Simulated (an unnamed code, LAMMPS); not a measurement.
## Amorphous poly(vinylidene fluoride) (as short chains C12F10H16) at 300 K (114 atoms): a reference run and its variants

Density of this cell: 1.60 g/cm³. The cell holds 114 atoms: 36 C, 30 F and 48 H. Its edges and angles: a = 10.302 Å, b = 10.302 Å, c = 10.302 Å, α = 90.0°, β = 90.0°, γ = 90.0°. 3 poly(vinylidene fluoride) chains of 5 units with methyl end groups placed at random, at 1.6 g/cm³; overlaps pushed apart, then 20 ps at 800 K with MMFF94 bonds, angles, torsions, charges and radii (Halgren, J. Comput. Chem. 17, 490 (1996)) in harmonic and 12-6 forms. Snapshot after 30 ps at 300 K and fixed volume.

Geometry: as in the input.

Reference run: Kohn-Sham DFT, PBE+D3(BJ), PAW (set soft_2), plane waves (unnamed code), cutoff 420 eV, Γ point, fixed occupations.

- r.m.s. force component: 1.023 eV/Å
- pressure: 5.97 GPa
- gap (highest filled to lowest empty level): 6.067 eV
- SCF cycles: 9
- time: 6 s on 8 threads of Intel Xeon Platinum 8488C (Sapphire Rapids), shared host

Variants, in no order:
A. support functions high
B. cutoff 350 eV
C. cutoff 250 eV
D. own harder PAW set (1050 eV)

**Question.** Rank the variants by how far their forces lie from the reference's, least first.

A, D, B, C.

```csv
variant,"Δ force, r.m.s. (meV/Å)",share of r.m.s. force (%)
A. support functions high,6.12,0.599
D. own harder PAW set (1050 eV),13.7,1.34
B. cutoff 350 eV,26.7,2.61
C. cutoff 250 eV,270,26.3
```

[Logs are printed without paths, hosts, clocks, repeated set-up lines and the standing remarks that a program may print on its own settings, such as how far it seeks lower states.]

[Hosts, paths, dates, database ids (printed as entryN), source tags and the programs' standing remarks are cut or masked in the printed files.]

[The MMFF94 radii named for the starting cell were scaled by 0.96; in molecules described by MMFF94, hydrogen bound to N, O or S took a small fixed 12-6 site in their place.]
